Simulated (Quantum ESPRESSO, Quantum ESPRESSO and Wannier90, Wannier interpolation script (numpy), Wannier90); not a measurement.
## NiPt: anomalous Hall and Nernst conductivities from Wannier functions

Wanted: a Wannier model of NiPt with spin–orbit coupling, checked against the run, and its Hall response.

Main program and level: Quantum ESPRESSO and Wannier90; PBE, plane waves, spinors with spin–orbit coupling; Wannier interpolation.

This is a report of a sequence of runs, with most program output left out.

**1. Starting point**

Symmetry: P4/mmm, No. 123, tetragonal system. The conventional cell has a = 2.710 Å, b = 2.710 Å, c = 3.578 Å, α = 90.00°, β = 90.00°, γ = 90.00°. Nearest to Ni lie 8 Pt at 2.62 Å and 4 Ni at 2.71 Å. Nearest to Pt lie 8 Ni at 2.62 Å and 4 Pt at 2.71 Å. Farther neighbours are not listed.

The cell is taken from the Materials Project. The cell comes from a database of computed structures and need not be a phase that has been made.

**2. SCF on spinors**

Anomalous and spin Hall currents need spin–orbit coupling here, so the states are spinors from the start. The run fixes the density and the energy scale for the windows of the Wannier step. With the coupling on, the direction of the moments lowers the symmetry and decides which components may be finite.

Starting order: parallel moments, majority spin along (0.00, 0.00, 1.00).

scf.in reads:

```
&control
  calculation = 'scf', prefix = 'w', outdir = './tmp', pseudo_dir = './pseudo'
/
&system
  ibrav = 0, nat = 2, ntyp = 2
  ecutwfc = 83
  occupations = 'smearing', smearing = 'fd', degauss = 0.003675
  nbnd = 55
  noncolin = .true., lspinorb = .true.
  starting_magnetization(1) = 0.067, angle1(1) = 0.0000, angle2(1) = 0.0000
/
&electrons
  conv_thr = 1e-09, mixing_beta = 0.4, mixing_mode = 'plain', electron_maxstep = 100
/
CELL_PARAMETERS angstrom
 2.70993979 0.00000000 0.00000000
 0.00000000 2.70993979 0.00000000
 0.00000000 0.00000000 3.57832000
ATOMIC_SPECIES
 Ni 1.0 Ni.upf
 Pt 1.0 Pt.upf
ATOMIC_POSITIONS crystal
 Ni 0.50000000 0.50000000 0.50000000
 Pt 0.00000000 0.00000000 0.00000000
K_POINTS automatic
 8 8 6 0 0 0
```

Run with:

```sh
$ OMP_NUM_THREADS=1 mpirun -n 4 pw.x -nk 4 -in scf.in > scf.out
```

Wall time 45 s (4 MPI ranks of Intel Xeon 6975P-C (Granite Rapids), shared host); 3 min of CPU time.

Read from the output:

| Property | Result |
| --- | --- |
| Fermi energy | 21.20 eV |
| magnetization | 0, 0, 1.04 μB |
| absolute magnetization | 1.12 μB |

Spin moment in the sphere by atom:

```csv
atom,x (μB),y (μB),z (μB),size
Ni1,0.000,0.000,0.740,0.740
Pt2,0.000,0.000,0.333,0.333
```

The run ends ferromagnetic, in the typed pattern.

**3. States along a path**

A path that lies mostly off the mesh serves as the test of the interpolation.

bands.in reads:

```
&control
  calculation = 'bands', prefix = 'w', outdir = './tmp', pseudo_dir = './pseudo', verbosity = 'low'
/
&system
  ibrav = 0, nat = 2, ntyp = 2
  ecutwfc = 83
  occupations = 'smearing', smearing = 'fd', degauss = 0.003675
  nbnd = 55
  noncolin = .true., lspinorb = .true.
  starting_magnetization(1) = 0.067, angle1(1) = 0.0000, angle2(1) = 0.0000
/
&electrons
  conv_thr = 1e-09, mixing_beta = 0.4, mixing_mode = 'plain', electron_maxstep = 100, diago_full_acc = .true.
/
CELL_PARAMETERS angstrom
 2.70993979 0.00000000 0.00000000
 0.00000000 2.70993979 0.00000000
 0.00000000 0.00000000 3.57832000
ATOMIC_SPECIES
 Ni 1.0 Ni.upf
 Pt 1.0 Pt.upf
ATOMIC_POSITIONS crystal
 Ni 0.50000000 0.50000000 0.50000000
 Pt 0.00000000 0.00000000 0.00000000
K_POINTS crystal_b
6
 0.00000000 0.00000000 0.00000000 10
 0.00000000 0.50000000 0.00000000 10
 0.50000000 0.50000000 0.00000000 10
 0.00000000 0.00000000 0.00000000 10
 0.00000000 0.00000000 0.50000000 10
 0.00000000 0.50000000 0.50000000 10
```

Run with:

```sh
$ OMP_NUM_THREADS=1 mpirun -n 4 pw.x -nk 4 -in bands.in > bands.out
```

It took 20 s on 4 MPI ranks.

**4. Non-self-consistent run**

This interface needs every point of a uniform mesh, without symmetry, and many empty states for the outer window.

nscf.in reads:

```
&control
  calculation = 'nscf', prefix = 'w', outdir = './tmp', pseudo_dir = './pseudo', verbosity = 'low'
/
&system
  ibrav = 0, nat = 2, ntyp = 2
  ecutwfc = 83
  occupations = 'smearing', smearing = 'fd', degauss = 0.003675
  nbnd = 90
  noncolin = .true., lspinorb = .true.
  starting_magnetization(1) = 0.067, angle1(1) = 0.0000, angle2(1) = 0.0000
  nosym = .true., noinv = .true.
/
&electrons
  conv_thr = 1e-09, mixing_beta = 0.4, mixing_mode = 'plain', electron_maxstep = 100, diago_full_acc = .true.
/
CELL_PARAMETERS angstrom
 2.70993979 0.00000000 0.00000000
 0.00000000 2.70993979 0.00000000
 0.00000000 0.00000000 3.57832000
ATOMIC_SPECIES
 Ni 1.0 Ni.upf
 Pt 1.0 Pt.upf
ATOMIC_POSITIONS crystal
 Ni 0.50000000 0.50000000 0.50000000
 Pt 0.00000000 0.00000000 0.00000000
K_POINTS crystal
100
 0.0000000000 0.0000000000 0.0000000000 0.01000000
 0.0000000000 0.0000000000 0.2500000000 0.01000000
 0.0000000000 0.0000000000 0.5000000000 0.01000000
 ... (the rest of the uniform mesh)
```

Run with:

```sh
$ OMP_NUM_THREADS=1 mpirun -n 4 pw.x -nk 4 -in nscf.in > nscf.out
```

Elapsed: 69 s, on 4 MPI ranks.

**5. Overlaps, projections and spin matrices**

Overlaps between neighbouring points give spreads and the position operator; the spin matrices serve the spin current.

pw2wan.in reads:

```
&inputpp
  outdir = './tmp', prefix = 'w', seedname = 'w'
  write_mmn = .true., write_amn = .true., write_spn = .true., spn_formatted = .true.
/
```

Run with:

```sh
$ OMP_NUM_THREADS=1 mpirun -n 4 pw2wannier90.x -in pw2wan.in > pw2wannier90.out
```

Elapsed: 17 s, on 4 MPI ranks.

**6. Subspace and localisation**

Wannier90 first disentangles the subspace, then fixes the gauge.

w.win reads:

```
num_wann = 36
num_bands = 74
exclude_bands = 1-16
dis_win_max = 68.41
dis_froz_max = 24.2
dis_num_iter = 200
dis_conv_tol = 1e-7
dis_mix_ratio = 0.8
num_iter = 200
conv_tol = 1e-6
conv_window = 4
num_print_cycles = 50
guiding_centres = true
spinors = true
spn_formatted = true
write_u_matrices = true
begin projections
f=0.500000,0.500000,0.500000:s;p;d
f=0.000000,0.000000,0.000000:s;p;d
end projections
begin unit_cell_cart
ang
 2.70993979 0.00000000 0.00000000
 0.00000000 2.70993979 0.00000000
 0.00000000 0.00000000 3.57832000
end unit_cell_cart
begin atoms_frac
Ni 0.50000000 0.50000000 0.50000000
Pt 0.00000000 0.00000000 0.00000000
end atoms_frac
mp_grid = 5 5 4
begin kpoints
 0.0000000000 0.0000000000 0.0000000000
 0.0000000000 0.0000000000 0.2500000000
 0.0000000000 0.0000000000 0.5000000000
 ... (the rest of the uniform mesh)
end kpoints
```

Run with:

```sh
$ OMP_NUM_THREADS=1 mpirun -n 4 wannier90.x w > wannier90.out
```

Read from the output:

```yaml
gauge_invariant_spread: 22.51 Å²
diagonal_spread: 0.005608 Å²
off_diagonal_spread: 5.610 Å²
total_spread: 28.13 Å²
```

**7. Check of the interpolation**

Before any sum the model is held against the path.

w.win reads:

```
(the same file with)
geninterp = true
```

Run with:

```sh
$ OMP_NUM_THREADS=1 postw90.x w > geninterp.out
```

Wannier model against the run's bands. The electronic bands at the labelled points (eV, zero at the Fermi level; # counts the bands kept):

```csv
point,#17,#18,#19,#20,#21,#22,#23,#24
Γ,-0.29,-0.26,-0.13,0.41,0.45,0.82,2.86,2.86
halfway,-1.21,-0.97,-0.71,-0.53,-0.35,0.17,6.76,6.94
X,-1.39,-1.13,-1.10,-0.78,0.16,0.80,2.38,2.79
halfway,-0.47,-0.35,-0.12,0.15,0.99,1.35,2.53,2.73
M,0.47,0.67,1.04,1.14,1.17,1.17,2.13,2.14
halfway,-0.95,-0.94,-0.81,-0.38,-0.11,0.61,7.85,7.96
Γ,-0.29,-0.26,-0.13,0.41,0.45,0.82,2.86,2.86
halfway,-0.81,-0.64,-0.51,-0.41,0.13,0.17,0.24,0.26
Z,-1.63,-1.31,-1.19,-1.01,-0.90,-0.56,-0.47,-0.37
halfway,-0.75,-0.62,-0.58,-0.39,-0.02,0.05,0.17,0.17
R,-0.17,-0.14,-0.08,0.00,0.01,0.13,0.53,0.55
```

The same for DFT:

```csv
point,#17,#18,#19,#20,#21,#22,#23,#24
Γ,-0.29,-0.26,-0.13,0.41,0.45,0.82,2.86,2.86
X,-1.39,-1.13,-1.10,-0.78,0.23,0.80,2.29,2.49
M,0.48,0.67,1.00,1.01,1.02,1.10,1.91,1.92
Γ,-0.29,-0.26,-0.13,0.41,0.45,0.82,2.86,2.86
Z,-1.63,-1.31,-1.19,-1.01,-0.90,-0.56,-0.47,-0.37
R,-0.17,-0.14,-0.07,-0.05,-0.04,0.12,0.53,0.55
```

Read from the output:

| Property | Result |
| --- | --- |
| miss along the path near the Fermi energy, r.m.s. | 0.0183 eV |
| miss along the path near the Fermi energy, largest | 0.1639 eV |

**8. Hall conductivity by postw90**

postw90 sums the same curvature point by point at zero temperature, here on a coarse mesh as a check of size and sign.

w.win reads:

```
(the same file with)
berry = true
berry_task = ahc
berry_kmesh = 20 20 16
fermi_energy_min = 20.1995
fermi_energy_max = 22.1995
fermi_energy_step = 0.1
```

Run with:

```sh
$ OMP_NUM_THREADS=1 mpirun -n 4 postw90.x w > ahc.out
```

T = 0 K, mesh [20, 20, 16]. Table of anomalous Hall conductivity by shift of the Fermi energy, zero at the Fermi energy typed for the model:

```csv
shift of the Fermi energy (eV),yz (S/cm),zx (S/cm),xy (S/cm)
-1.000,136,62.4,-765
-0.900,13.3,272,-2220
-0.800,840,2125,-4347
-0.700,92.2,49.9,-2304
-0.600,-50.4,51.1,-4168
-0.500,44.3,-150,-2506
-0.400,8.7,-14.7,-2880
-0.300,-28.5,-86.7,-1147
-0.200,57.9,33.6,-1654
-0.100,26.4,5.8,1274
0.000,612,1436,1577
0.100,-167,-332,1723
0.200,-3.5,-6.7,2127
0.300,-16.2,-83.8,1658
0.400,0.8,-30.1,1789
0.500,-11.9,3.7,781
0.600,2.1,6.7,463
0.700,2.1,-0.5,425
0.800,2.1,4.2,258
0.900,0.2,-1.1,275
1.000,0.6,5.8,185
```

The scan is centred on the Fermi energy typed for the model. At zero temperature and on this coarse mesh it is a rough check: at zero shift it gives (612, 1436, 1577) S/cm, and the dense sum at 300 K, made further on, gives (0, 0, 1276). The two lie far apart, so the check confirms nothing.

**9. Berry-phase sums**

The Berry curvature peaks sharply where spin–orbit coupling splits states near the Fermi energy, so the sum is repeated on finer meshes, and a temperature smooths the occupation step.

A script takes Wannier90's subspace and gauge as they are, with no iterations of its own, and reads the exact spin matrices. Pairs of states closer than 0.02 eV are damped in the spin and orbital sums (the key broadening serves the optics alone). Meshes are rounded to multiples of the Wannier mesh, and the results are averaged over the point group, which imposes its zeros and equalities. Vectors are given as (σ_yz, σ_zx, σ_xy). The axis is that of the majority spin, which the programs print as a positive magnetization (up less down electrons); the magnetic moment of electrons points against their spin, so papers that count along it give the other sign.

berry.in reads:

```
seed = w
model = wannier90
reduce_mesh = true
fermi_energy = 21.19953
temperature = 300
threads = 4
electrons = 20
moments = -0.000 -0.000 0.740  -0.000 -0.000 0.333
meshes = 35 35 28  75 75 60  115 115 92
outer_window = 11.27 68.41
frozen_window = 11.27 24.2
broadening = 0.2
plane = -0.0 -0.5 -0.5  0 1 0  0 0 1
plane_points = 61
node_window = 0.2
node_mesh = 14
```

Run with:

```sh
$ python berry.py berry.in
```

The job ended after 1.9 min (4 threads; peak memory 0.46 GiB; 6.7 min of CPU time).

The model follows the run's bands within 1.5 eV of the Fermi energy to 18 meV r.m.s. and 164 meV at worst, inside the 50 and 400 meV that were set as limits.

On the meshes from coarse to fine the Hall conductivity along the spin axis at 300 K reads 1236, 1293 and 1276 S/cm. The last step changes it by about 1 %, so at the Fermi energy the sum has settled for this model.

On the meshes from coarse to fine the spin Hall component z:xy at 300 K reads 1611, 1640 and 1634 (hbar/e) S/cm. The last step changes it by under 1 %, so at the Fermi energy the sum has settled for this model.

T = 300 K, mesh [115, 115, 92]. Table of anomalous Hall conductivity, xy by shift of the Fermi energy, zero at the neutral filling:

```csv
shift of the Fermi energy (eV),"anomalous Hall conductivity, xy (S/cm)"
-1.50,281
-1.40,-343
-1.35,-308
-1.25,-230
-1.20,-60.7
-1.10,-62.1
-1.00,-749
-0.95,-1099
-0.85,-1986
-0.75,-2886
-0.70,-3189
-0.60,-2791
-0.55,-2274
-0.45,-1877
-0.35,-1527
-0.30,-1075
-0.20,-94.4
-0.10,808
-0.05,1110
0.00,1276
0.05,1364
0.10,1495
0.20,1797
0.30,1656
0.35,1524
0.45,1136
0.55,841
0.60,650
0.70,387
0.75,324
0.85,244
0.95,193
1.00,175
1.10,158
1.20,148
1.25,141
1.35,139
1.40,140
1.50,148
```

T = 300 K, mesh [115, 115, 92]. The spin Hall conductivity, z:xy by shift of the Fermi energy, zero at the neutral filling:

shift of the Fermi energy (eV), spin Hall conductivity, z:xy ((hbar/e) S/cm) and a bar from the least value:
```
    -1.50       -302 
    -1.40        -96 ###
    -1.35        -62 ####
    -1.25        -89 ###
    -1.20        -58 ####
    -1.10       -229 #
    -1.00       -136 ##
    -0.95        152 #######
    -0.85        761 ################
    -0.75       1102 #####################
    -0.70       1232 #######################
    -0.60       1411 ##########################
    -0.55       1441 ##########################
    -0.45       1592 ############################
    -0.35       1707 ##############################
    -0.30       1690 ##############################
    -0.20       1461 ##########################
    -0.10       1427 ##########################
    -0.05       1534 ###########################
     0.00       1634 #############################
     0.05       1656 #############################
     0.10       1596 ############################
     0.20       1529 ###########################
     0.30       1326 ########################
     0.35       1200 ######################
     0.45       1005 ####################
     0.55        871 ##################
     0.60        817 #################
     0.70        705 ###############
     0.75        647 ##############
     0.85        555 #############
     0.95        493 ############
     1.00        471 ############
     1.10        443 ###########
     1.20        409 ###########
     1.25        387 ##########
     1.35        338 ##########
     1.40        310 #########
     1.50        251 ########
```

Sign(Ω) log10(1 + |Ω|/Å²), Ω along z of the filled states over k along [0.0, 1.0, 0.0] and k along [0.0, 0.0, 1.0].

Values, 12 rows by 16 columns, each cell a mean:
```
 0.25  0.24  0.55  0.81  0.00 -0.54 -0.08  0.00  0.00 -0.08 -0.53  0.00  0.81  0.55  0.26  0.18
 0.93 -0.31  0.59  0.45  0.47 -0.01 -0.83 -0.18 -0.18 -0.83  0.03  0.47  0.45  0.58 -0.31  0.92
 0.47 -0.64  0.23  0.20  0.18  0.21 -0.45 -1.33 -1.37 -0.44  0.21  0.18  0.20  0.22 -0.66  0.46
 0.99 -0.04 -0.20  0.12  0.04 -0.11 -0.66 -1.50 -1.50 -0.67 -0.12  0.04  0.11 -0.22 -0.05  0.98
 0.27 -0.38 -0.77  0.05 -0.10 -0.34 -0.77 -0.71 -0.72 -0.79 -0.35 -0.11  0.03 -0.79 -0.38  0.27
 0.15 -0.08 -0.16 -0.06 -0.26 -0.37 -0.31  0.41  0.41 -0.32 -0.39 -0.27 -0.09 -0.16 -0.09  0.15
 0.14 -0.08 -0.15 -0.07 -0.26 -0.38 -0.32  0.41  0.41 -0.31 -0.38 -0.26 -0.07 -0.16 -0.09  0.14
 0.26 -0.37 -0.79  0.04 -0.10 -0.34 -0.79 -0.72 -0.71 -0.77 -0.34 -0.10  0.04 -0.77 -0.39  0.27
 0.98 -0.04 -0.20  0.12  0.04 -0.12 -0.66 -1.49 -1.50 -0.66 -0.12  0.04  0.11 -0.21 -0.06  0.98
 0.47 -0.65  0.23  0.20  0.18  0.21 -0.43 -1.38 -1.33 -0.45  0.21  0.18  0.20  0.22 -0.66  0.47
 0.93 -0.31  0.58  0.44  0.47  0.02 -0.84 -0.18 -0.18 -0.77 -0.01  0.47  0.44  0.59 -0.32  0.92
 0.13  0.24  0.54  0.80  0.01 -0.53 -0.08  0.00  0.00 -0.08 -0.54 -0.01  0.81  0.55  0.26  0.28
```
Columns: k along [0.0, 1.0, 0.0] from -0.5 to 0.5; rows upwards: k along [0.0, 0.0, 1.0] from -0.5 to 0.5.

Touching points found near the Fermi energy:

```csv
k1,k2,k3,lower band of the model,E - EF (eV),Chern number (0: line or unresolved)
0.0189,0.2106,0.4325,21,-0.14,0
0.2088,0.0196,0.4319,21,-0.145,0
0.0294,0.4968,-0.4997,20,0.108,0
-0.4963,0.0275,0.4999,20,0.091,0
-0.4837,-2.00e-4,0.4268,18,-0.169,-1
-5.00e-4,-0.4837,0.4277,18,-0.167,-1
-0.4996,-0.4997,0.1081,16,-0.048,1
-0.3288,0.0319,8.00e-4,21,-0.107,0
0.0147,-0.3264,-0.0014,21,-0.118,0
-0.3028,-0.3734,-1.00e-4,19,-0.167,0
-0.3281,-0.0272,3.00e-4,21,-0.111,0
0,0.2475,-0.5,23,0.16,0
0.248,1.00e-4,0.4999,23,0.161,0
0.3665,0.3845,1.00e-4,20,0.136,0
0.4998,-3.00e-4,-0.267,20,0.064,1
3.00e-4,0.4998,-0.2667,20,0.063,1
-6.00e-4,-0.4839,-0.4267,18,-0.168,1
-0.4834,6.00e-4,-0.4267,18,-0.169,1
-0.2476,0.001,-0.4999,23,0.16,0
0.4999,-2.00e-4,0.2669,20,0.064,-1
2.00e-4,0.4999,0.2667,20,0.063,-1
0.019,0.3269,8.00e-4,21,-0.116,0
-0.2069,0.0206,0.4313,21,-0.15,0
0.0202,-0.2082,0.4317,21,-0.146,0
0.016,0.3266,9.00e-4,21,-0.118,0
0,0,-0.2637,22,0.099,-1
-7.00e-4,-0.4997,-0.4653,19,-0.078,1
-0.4998,0.001,-0.4649,19,-0.077,1
1.00e-4,3.00e-4,-0.2599,21,0.107,2
0.0191,-0.2095,-0.432,21,-0.144,0
-0.2098,0.0195,-0.4322,21,-0.142,0
0,4.00e-4,-0.2625,23,0.112,0
-0.0025,0,-0.262,23,0.124,0
-0.3634,-0.3934,0,20,0.166,0
```

Lorentzian half width 0.2 eV; sound only where both levels lie in the frozen window. Interband conductivity against photon energy:

```csv
photon energy (eV),Re xx = Re yy (S/cm),Re zz (S/cm),Re xy (S/cm),Im xy (S/cm)
0.0000,8189,8916,862,0
0.2500,9089,9403,541,665
0.5000,7909,7716,-45,705
0.7500,7236,7063,-395,489
1.0000,7021,6964,-493,185
1.2500,6790,6482,-395,-25
1.5000,6588,5886,-310,-82
1.7500,6270,5449,-252,-122
2.0000,5697,5027,-198,-129
2.2500,5430,4571,-193,-109
2.5000,5121,4405,-215,-158
2.7500,4914,4421,-172,-230
3.0000,4756,4423,-87,-259
3.2500,4485,4330,-4,-223
3.5000,4206,4244,8,-167
3.7500,4000,4143,0,-152
4.0000,3831,3974,7,-151
4.2500,3621,3739,21,-147
4.5000,3501,3554,32,-141
4.7500,3451,3458,45,-135
5.0000,3409,3391,60,-129
5.2500,3331,3321,77,-117
5.5000,3209,3226,93,-99
5.7500,3181,3146,98,-76
6.0000,3330,3101,100,-65
```

**10. Spin Hall conductivity by postw90**

postw90 gives one component by its own formula, as a check of size and sign.

w.win reads:

```
(the same file with)
berry = true
berry_task = shc
shc_method = qiao
berry_kmesh = 20 20 16
shc_alpha = 2
shc_beta = 3
shc_gamma = 1
kubo_adpt_smr = false
kubo_smr_fixed_en_width = 0.1
fermi_energy_min = 20.1995
fermi_energy_max = 22.1995
fermi_energy_step = 0.1
```

Run with:

```sh
$ OMP_NUM_THREADS=1 mpirun -n 4 postw90.x w > shc.out
```

The component asked for, x:yz, has its spin off the axis of the moments.

T = 0 K, mesh [20, 20, 16]. Spin Hall conductivity, x:yz against shift of the Fermi energy, zero at the Fermi energy typed for the model:

```csv
shift of the Fermi energy (eV),"spin Hall conductivity, x:yz ((hbar/e) S/cm)"
-1.000,496
-0.900,510
-0.800,696
-0.700,1239
-0.600,886
-0.500,681
-0.400,1103
-0.300,1267
-0.200,1364
-0.100,1489
0.000,1764
0.100,1887
0.200,1738
0.300,1801
0.400,1465
0.500,1131
0.600,957
0.700,545
0.800,345
0.900,18.8
1.000,232
```

The scan is centred on the Fermi energy typed for the model. At zero temperature and on this coarse mesh it is a rough check: at zero shift it gives 1764, and the dense sum at 300 K gave 2234 for this component. The two also damp close pairs of states differently (0.1 and 0.02 eV), which matters where spin–orbit splittings are that small.

**11. A check by hand**

The volume an atom is 13.14 Å³, and its cube root, d = 2.36 Å, serves as a length scale. One conductance quantum over that length gives (e²/h)/d = 3.874×10⁻⁵ S / 2.36×10⁻⁸ cm = 1642 S/cm. The computed 1276 S/cm is 0.78 of that. For a sample with a resistivity of 50 μΩ cm (σ = 2×10⁴ S/cm, a value assumed for the example) the Hall angle would be 1276/20000 = 6.4 %.

**12. Results**

* state: ferromagnetic
* anomalous Hall conductivity at 300 K (yz, zx, xy): 0, 0, 1276 S/cm
* anomalous Nernst conductivity at 300 K: 0, 0, -1.8 A/(m K), in doubt
* spin Hall conductivity z:xy (spin:current,field) at 300 K: 1634 (hbar/e) S/cm
* Wannier functions: 36, miss along the path 18 meV r.m.s. near the Fermi energy

At 300 K the intrinsic Hall conductivity along the spin axis is 1276 S/cm. The spin Hall conductivity z:xy is 1634 (hbar/e) S/cm, of the size found in the strongest spin Hall conductors. Within ±1.0 eV this spin Hall component is largest in size, about 1707, with the Fermi energy shifted by -0.35 eV; away from zero shift the mesh wasn't checked. In doubt: the Nernst value (not checked against a second model). A shift of the Fermi energy by ±0.1 eV moves the largest component between 808 and 1495 S/cm, so doping, disorder or another functional can change it much. The curvature is concentrated in small spots (up to 629 Å² on the map), which is why the sums need dense meshes. The search found 13 touching points with a Chern number within 0.2 eV of the Fermi energy; their charges sum to +4, so the list is not whole. In the results only the spin Hall component with the spin along the moments is given; where spin–orbit splittings are small, it also hangs on the damping of close pairs (0.02 eV here). Only the intrinsic part is computed; wherever there are carriers, scattering adds side-jump and skew parts of either sign. The typed magnetic state was kept; it was not shown to be the lowest, and a real sample may order otherwise. The cell comes from a database of computed structures and need not be a phase that has been made.

[Logs and program files are shortened in this print: banners, set-up blocks, solver, clock and traceback lines can be left out without a mark of their own.]

[Logs are printed without paths, hosts, clocks, repeated set-up lines and the standing remarks that a program may print on its own settings, such as how far it seeks lower states.]

[Hosts, paths, dates, database ids (printed as entryN), source tags and the programs' standing remarks are cut or masked in the printed files.]

[Where a cell is said to come from a database of computed structures, the database is the Materials Project.]

[Lattice constants of own cells that a recipe calls measured were typed without a cited source.]

[This study's Quantum ESPRESSO runs used version 7.5.]
